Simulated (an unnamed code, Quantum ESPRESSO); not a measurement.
# The valence band of LaB6 as photoemission sees it, part 7 of 8

Wanted: projected DOS of LaB6, weighted into photoemission and X-ray emission spectra, at several levels of theory.

The unnamed code and Quantum ESPRESSO 7.5; DFT, PBEsol, plane-wave PAW, default files, scalar-relativistic (the session's first sound run).

So far. Step 5 (With LDA): Of the bands kept, 1 crosses the Fermi level on this path. Step 7 (Quantum ESPRESSO: self-consistent run): The run ends at a pressure of -3.66 GPa, with forces up to 0.63 eV/Å.

**10. Quantum ESPRESSO: bands**

Level of this step: DFT, PBEsol, plane waves, ultrasoft GBRV pseudopotentials, scalar-relativistic (Quantum ESPRESSO).

The bands are solved at chosen points on the fixed potential.

Contents of bands.in:

```
&control
  calculation = 'bands'
  prefix = 'pes'
  outdir = './tmp'
  pseudo_dir = './pp'
  verbosity = 'high'
/
&system
  ibrav = 0
  nat = 7
  ntyp = 2
  ecutwfc = 40.0
  ecutrho = 200.0
  occupations = 'smearing'
  nbnd = 33
  smearing = 'fd'
  degauss = 0.00367
/
&electrons
  conv_thr = 7e-09
  mixing_beta = 0.5
  electron_maxstep = 120
  diago_full_acc = .true.
/
ATOMIC_SPECIES
La 138.9055 la_pbesol_v1.uspp.F.UPF
B 10.8100 b_pbesol_v1.4.uspp.F.UPF
CELL_PARAMETERS angstrom
 4.157000000 0.000000000 0.000000000
 0.000000000 4.157000000 0.000000000
 0.000000000 0.000000000 4.157000000
ATOMIC_POSITIONS crystal
La 0.000000000 0.000000000 0.000000000
B 0.500000000 0.500000000 0.802500000
B 0.500000000 0.500000000 0.197500000
B 0.500000000 0.802500000 0.500000000
B 0.802500000 0.500000000 0.500000000
B 0.500000000 0.197500000 0.500000000
B 0.197500000 0.500000000 0.500000000
K_POINTS crystal
92
 0.00000000 0.00000000 0.00000000 1
 0.00000000 0.03333333 0.00000000 1
 0.00000000 0.06666667 0.00000000 1
 0.00000000 0.10000000 0.00000000 1
 0.00000000 0.13333333 0.00000000 1
 0.00000000 0.16666667 0.00000000 1
 ! [... 84 more points ...]
 0.50000000 0.50000000 0.03333333 1
 0.50000000 0.50000000 0.00000000 1
```

On the command line:

```console
$ OMP_NUM_THREADS=1 mpirun -n 2 pw.x -nk 2 -in bands.in > bands.out
```

Log:

```text
[banner, memory and clock lines left out]
Program PWSCF v.7.5 starts

          URL

     Atomic positions and unit cell read from directory:
     ./tmp/pes.save/

     Message from routine setup:
     using ibrav=0 with symmetry is DISCOURAGED, use correct ibrav instead

     G-vector sticks info

     bravais-lattice index     =            0
     lattice parameter (alat)  =       7.8556  a.u.
     unit-cell volume          =     484.7710 (a.u.)^3
     number of atoms/cell      =            7
     number of atomic types    =            2
     number of electrons       =        29.00
     number of Kohn-Sham states=           33
     kinetic-energy cutoff     =      40.0000  Ry
     charge density cutoff     =     200.0000  Ry
     Exchange-correlation= SLA  PW   PSX  PSC
                           (   1   4  10   8   0   0   0)

     celldm(1)=   7.855592  celldm(2)=   0.000000  celldm(3)=   0.000000
     celldm(4)=   0.000000  celldm(5)=   0.000000  celldm(6)=   0.000000

     crystal axes: (cart. coord. in units of alat)
               a(1) = (   1.000000   0.000000   0.000000 )
               a(2) = (   0.000000   1.000000   0.000000 )
               a(3) = (   0.000000   0.000000   1.000000 )

     reciprocal axes: (cart. coord. in units 2 pi/alat)
               b(1) = (  1.000000  0.000000  0.000000 )
               b(2) = (  0.000000  1.000000  0.000000 )
               b(3) = (  0.000000  0.000000  1.000000 )

     PseudoPot. # 1 for La read from file:
     ./pp/la_pbesol_v1.uspp.F.UPF
     Pseudo is Ultrasoft + core correction, Zval = 11.0
     Generated by new atomic code, or converted to UPF format
     Using radial grid of  995 points,  8 beta functions with:
                l(1) =   0
                l(2) =   0
                l(3) =   1
                l(4) =   1
                l(5) =   2
                l(6) =   2
                l(7) =   3
                l(8) =   3
     Q(r) pseudized with  8 coefficients,  rinner =    1.700   1.700   1.700
                                                       1.700   1.700   1.700
                                                       1.700

     PseudoPot. # 2 for B  read from file:
     ./pp/b_pbesol_v1.4.uspp.F.UPF
     Pseudo is Ultrasoft + core correction, Zval =  3.0
     Generated by new atomic code, or converted to UPF format
     Using radial grid of  781 points,  4 beta functions with:
                l(1) =   0
                l(2) =   0
                l(3) =   1
                l(4) =   1
     Q(r) pseudized with  8 coefficients,  rinner =    1.100   1.100   1.100

     atomic species   valence    mass     pseudopotential
     La               11.00   138.90550     La( 1.00)
     B                 3.00    10.81000     B ( 1.00)

     48 Sym. Ops., with inversion, found

                                    s                        frac. trans.

      isym =  1     identity

 cryst.   s( 1) = (     1          0          0      )
                  (     0          1          0      )
                  (     0          0          1      )

 cart.    s( 1) = (  1.0000000  0.0000000  0.0000000 )
                  (  0.0000000  1.0000000  0.0000000 )
                  (  0.0000000  0.0000000  1.0000000 )

      isym =  2     180 deg rotation - cart. axis [0,0,1]

 cryst.   s( 2) = (    -1          0          0      )
                  (     0         -1          0      )
                  (     0          0          1      )

 cart.    s( 2) = ( -1.0000000  0.0000000  0.0000000 )
                  (  0.0000000 -1.0000000  0.0000000 )
                  (  0.0000000  0.0000000  1.0000000 )

      isym =  3     180 deg rotation - cart. axis [0,1,0]

 cryst.   s( 3) = (    -1          0          0      )
                  (     0          1          0      )
                  (     0          0         -1      )

 cart.    s( 3) = ( -1.0000000  0.0000000  0.0000000 )
                  (  0.0000000  1.0000000  0.0000000 )
                  (  0.0000000  0.0000000 -1.0000000 )

      isym =  4     180 deg rotation - cart. axis [1,0,0]

 cryst.   s( 4) = (     1          0          0      )
                  (     0         -1          0      )
                  (     0          0         -1      )

 cart.    s( 4) = (  1.0000000  0.0000000  0.0000000 )
                  (  0.0000000 -1.0000000  0.0000000 )
                  (  0.0000000  0.0000000 -1.0000000 )

      isym =  5     180 deg rotation - cart. axis [1,1,0]

 cryst.   s( 5) = (     0          1          0      )
[...]
cart.    s( 5) = (  0.0000000  1.0000000  0.0000000 )
[...]
isym =  6     180 deg rotation - cart. axis [1,-1,0]

 cryst.   s( 6) = (     0         -1          0      )
[...]
cart.    s( 6) = (  0.0000000 -1.0000000  0.0000000 )
[...]
isym =  7      90 deg rotation - cart. axis [0,0,-1]

 cryst.   s( 7) = (     0         -1          0      )
[...]
cart.    s( 7) = (  0.0000000  1.0000000  0.0000000 )
[...]
isym =  8      90 deg rotation - cart. axis [0,0,1]

 cryst.   s( 8) = (     0          1          0      )
[...]
cart.    s( 8) = (  0.0000000 -1.0000000  0.0000000 )
[...]
isym =  9     180 deg rotation - cart. axis [1,0,1]

 cryst.   s( 9) = (     0          0          1      )
[...]
cart.    s( 9) = (  0.0000000  0.0000000  1.0000000 )
[...]
isym = 10     180 deg rotation - cart. axis [-1,0,1]

 cryst.   s(10) = (     0          0         -1      )
[...]
cart.    s(10) = (  0.0000000  0.0000000 -1.0000000 )
[...]
isym = 11      90 deg rotation - cart. axis [0,1,0]

 cryst.   s(11) = (     0          0         -1      )
[...]
cart.    s(11) = (  0.0000000  0.0000000  1.0000000 )
[...]
isym = 12      90 deg rotation - cart. axis [0,-1,0]

 cryst.   s(12) = (     0          0          1      )
[...]
cart.    s(12) = (  0.0000000  0.0000000 -1.0000000 )
[...]
isym = 13     180 deg rotation - cart. axis [0,1,1]

 cryst.   s(13) = (    -1          0          0      )
[...]
cart.    s(13) = ( -1.0000000  0.0000000  0.0000000 )
[...]
isym = 14     180 deg rotation - cart. axis [0,1,-1]

 cryst.   s(14) = (    -1          0          0      )
[...]
cart.    s(14) = ( -1.0000000  0.0000000  0.0000000 )
[...]
isym = 15      90 deg rotation - cart. axis [-1,0,0]

 cryst.   s(15) = (     1          0          0      )
[...]
k(    8) = (   0.0000000   0.2333333   0.0000000), wk =   0.0217391
        k(    9) = (   0.0000000   0.2666667   0.0000000), wk =   0.0217391
        k(   10) = (   0.0000000   0.3000000   0.0000000), wk =   0.0217391
        k(   11) = (   0.0000000   0.3333333   0.0000000), wk =   0.0217391
        k(   12) = (   0.0000000   0.3666667   0.0000000), wk =   0.0217391
        k(   13) = (   0.0000000   0.4000000   0.0000000), wk =   0.0217391
        k(   14) = (   0.0000000   0.4333333   0.0000000), wk =   0.0217391
        k(   15) = (   0.0000000   0.4666667   0.0000000), wk =   0.0217391
        k(   16) = (   0.0000000   0.5000000   0.0000000), wk =   0.0217391
[...]
cryst. coord.
[...]
k(   85) = (   0.5000000   0.5000000   0.2333333), wk =   0.0217391
        k(   86) = (   0.5000000   0.5000000   0.2000000), wk =   0.0217391
        k(   87) = (   0.5000000   0.5000000   0.1666667), wk =   0.0217391
        k(   88) = (   0.5000000   0.5000000   0.1333333), wk =   0.0217391
        k(   89) = (   0.5000000   0.5000000   0.1000000), wk =   0.0217391
        k(   90) = (   0.5000000   0.5000000   0.0666667), wk =   0.0217391
        k(   91) = (   0.5000000   0.5000000   0.0333333), wk =   0.0217391
        k(   92) = (   0.5000000   0.5000000   0.0000000), wk =   0.0217391

     Dense  grid:    23031 G-vectors     FFT dimensions: (  36,  36,  36)

     Smooth grid:    16663 G-vectors     FFT dimensions: (  32,  32,  32)

     Check: negative core charge=   -0.000001

     The potential is recalculated from file :
     ./tmp/pes.save/charge-density

     negative rho (up, down):  4.894E-02 0.000E+00
     Starting wfcs are   44 randomized atomic wfcs

     Band Structure Calculation
     Davidson diagonalization with overlap

     Computing kpt #:     1  of    46 on this pool

     Computing kpt #:     2  of    46 on this pool

     Computing kpt #:     3  of    46 on this pool

     Computing kpt #:     4  of    46 on this pool

     Computing kpt #:     5  of    46 on this pool

     Computing kpt #:     6  of    46 on this pool

     Computing kpt #:     7  of    46 on this pool

     Computing kpt #:     8  of    46 on this pool

     Computing kpt #:     9  of    46 on this pool

     Computing kpt #:    10  of    46 on this pool

     Computing kpt #:    11  of    46 on this pool

     Computing kpt #:    12  of    46 on this pool

     Computing kpt #:    13  of    46 on this pool

     Computing kpt #:    14  of    46 on this pool

     Computing kpt #:    15  of    46 on this pool

     Computing kpt #:    16  of    46 on this pool

[...]
Computing kpt #:    39  of    46 on this pool

     Computing kpt #:    40  of    46 on this pool

     Computing kpt #:    41  of    46 on this pool

     Computing kpt #:    42  of    46 on this pool

     Computing kpt #:    43  of    46 on this pool

     Computing kpt #:    44  of    46 on this pool

     Computing kpt #:    45  of    46 on this pool

     Computing kpt #:    46  of    46 on this pool

     ethr =  2.41E-11,  avg # of iterations = 35.6

     End of band structure calculation

          k = 0.0000 0.0000 0.0000 (  2103 PWs)   bands (ev):

   -20.9983  -4.6635  -4.6635  -4.6635  -3.2490   4.2436   4.6852   4.6852
     4.6852   5.1126   5.1126  10.3493  10.3493  10.3493  12.3276  12.3276
    12.3276  13.5575  13.5575  14.1513  14.3412  14.3412  14.3412  15.3909
    15.3909  15.3909  16.3611  16.3611  16.3611  18.2835  18.9613  18.9613
    18.9613

          k = 0.0000 0.0333 0.0000 (  2103 PWs)   bands (ev):

   -20.9980  -4.6760  -4.6626  -4.6626  -3.2357   4.1464   4.6664   4.6845
     4.6845   5.1172   5.2447  10.3074  10.3074  10.3532  12.2484  12.3758
    12.3758  13.5649  13.6191  14.1522  14.3423  14.3423  14.3457  15.3917
    15.3917  15.4187  16.3292  16.3292  16.3438  18.1741  19.0210  19.0210
    19.0787

          k = 0.0000 0.0667 0.0000 (  2079 PWs)   bands (ev):

   -20.9973  -4.7119  -4.6600  -4.6600  -3.1974   3.9210   4.6663   4.6827
     4.6827   5.1307   5.5185  10.1945  10.1945  10.3648  12.0513  12.5066
    12.5066  13.5862  13.7611  14.1549  14.3457  14.3457  14.3598  15.3895
    15.3895  15.5039  16.2503  16.2503  16.2928  17.9532  19.1888  19.1888
    19.3231

          k = 0.0000 0.1000 0.0000 (  2072 PWs)   bands (ev):

   -20.9960  -4.7666  -4.6558  -4.6558  -3.1383   3.6525   4.6795   4.6795
     4.6945   5.1529   5.8374  10.0372  10.0372  10.3838  11.7973  12.6893
    12.6893  13.6189  13.9186  14.1595  14.3514  14.3514  14.3850  15.3688
    15.3688  15.6501  16.1680  16.1680  16.2110  17.7116  19.4391  19.4391
    19.6022

          k = 0.0000 0.1333 0.0000 (  2052 PWs)   bands (ev):

[...]
19.8865

          k = 0.0000 0.1667 0.0000 (  2052 PWs)   bands (ev):

[...]
20.1613

          k = 0.0000 0.2000 0.0000 (  2048 PWs)   bands (ev):

[...]
20.4534

          k = 0.0000 0.2333 0.0000 (  2060 PWs)   bands (ev):

[...]
20.8235

          k = 0.0000 0.2667 0.0000 (  2052 PWs)   bands (ev):

[...]
21.1853

          k = 0.0000 0.3000 0.0000 (  2052 PWs)   bands (ev):

[...]
21.5210

          k = 0.0000 0.3333 0.0000 (  2056 PWs)   bands (ev):

[...]
21.8082

          k = 0.0000 0.3667 0.0000 (  2060 PWs)   bands (ev):

[...]
22.0214

          k = 0.0000 0.4000 0.0000 (  2056 PWs)   bands (ev):

[...]
22.1425

          k = 0.0000 0.4333 0.0000 (  2064 PWs)   bands (ev):

[...]
22.1790

          k = 0.0000 0.4667 0.0000 (  2076 PWs)   bands (ev):

[...]
22.1690

          k = 0.0000 0.5000 0.0000 (  2088 PWs)   bands (ev):

[...]
21.0789

          k = 0.4333 0.4333 0.0000 (  2078 PWs)   bands (ev):

[...]
20.7922

          k = 0.4000 0.4000 0.0000 (  2087 PWs)   bands (ev):

[...]
20.4907

          k = 0.3667 0.3667 0.0000 (  2077 PWs)   bands (ev):

[...]
20.3219

          k = 0.3333 0.3333 0.0000 (  2055 PWs)   bands (ev):

[...]
20.4575

          k = 0.3000 0.3000 0.0000 (  2061 PWs)   bands (ev):

[...]
20.7509

          k = 0.2667 0.2667 0.0000 (  2067 PWs)   bands (ev):

[...]
21.1326

          k = 0.2333 0.2333 0.0000 (  2067 PWs)   bands (ev):

   -20.9767  -5.0577  -4.8625  -4.5936  -2.6112   2.5931   3.3275   4.7694
     5.1196   7.1242   7.4906   8.1269   8.6837   9.9219  11.9965  12.1927
    14.0242  14.1114  14.2654  14.3301  14.4597  14.4971  14.7185  14.8977
    15.0035  16.0881  16.5543  17.3953  17.6849  18.4819  18.5187  21.0388
    21.4211

          k = 0.2000 0.2000 0.0000 (  2077 PWs)   bands (ev):

   -20.9816  -5.0075  -4.8179  -4.6092  -2.6963   2.7527   3.4772   4.7245
     5.0935   6.7753   7.1036   8.5222   8.9359  10.1564  11.9757  12.1847
    13.8548  14.0708  14.2420  14.3041  14.4526  14.4966  14.6614  14.8402
    14.9979  15.8300  16.2354  17.1255  17.5760  18.0418  18.6425  20.7462
[... further rows ...]
```

Electronic bands along the path, in eV, zero at the Fermi level; # counts the bands kept:

```csv
point,#6,#7,#8,#9,#10,#11,#12,#13
Γ,-6.92,-1.68,-1.68,-1.68,0.30,0.30,0.30,1.53
0.47 of the way,-4.83,-2.69,-2.69,-1.51,-1.32,1.40,1.40,1.74
X,-3.32,-3.32,-3.11,-2.47,-1.26,1.62,1.62,1.73
0.47 of the way,-4.55,-3.83,-2.95,-2.85,-0.92,1.24,2.18,2.22
M,-4.34,-4.34,-2.79,-2.79,1.18,1.18,2.24,2.27
0.47 of the way,-4.28,-4.17,-3.57,-2.41,0.04,0.20,2.10,2.12
Γ,-6.92,-1.68,-1.68,-1.68,0.30,0.30,0.30,1.53
0.47 of the way,-4.37,-3.92,-3.92,-3.16,1.12,1.12,1.14,2.15
R,-4.61,-2.27,-2.27,-2.27,1.75,2.03,2.03,2.03
0.53 of the way,-4.36,-4.09,-3.23,-2.65,0.27,1.80,1.84,2.13
X,-3.32,-3.32,-3.11,-2.47,-1.26,1.62,1.62,1.73
jump to R,-4.61,-2.27,-2.27,-2.27,1.75,2.03,2.03,2.03
0.53 of the way,-4.54,-4.18,-2.45,-2.45,1.64,1.64,2.10,2.12
M,-4.34,-4.34,-2.79,-2.79,1.18,1.18,2.24,2.27
```

Of the bands kept, 1 crosses the Fermi level on this path.

(Part 7 of 8 ends here.)

[Logs are printed without paths, hosts, clocks, repeated set-up lines and the standing remarks that a program may print on its own settings, such as how far it seeks lower states.]

[Hosts, paths, dates, database ids (printed as entryN), source tags and the programs' standing remarks are cut or masked in the printed files.]

[Maps of the electrostatic potential energy from the unnamed code leave out the sawtooth potential of an applied field or a dipole correction, so their vacuum need not be flat; work functions include it.]

[Peak lists hold at most the 14 tallest peaks of each spectrum; further lines can be left out.]
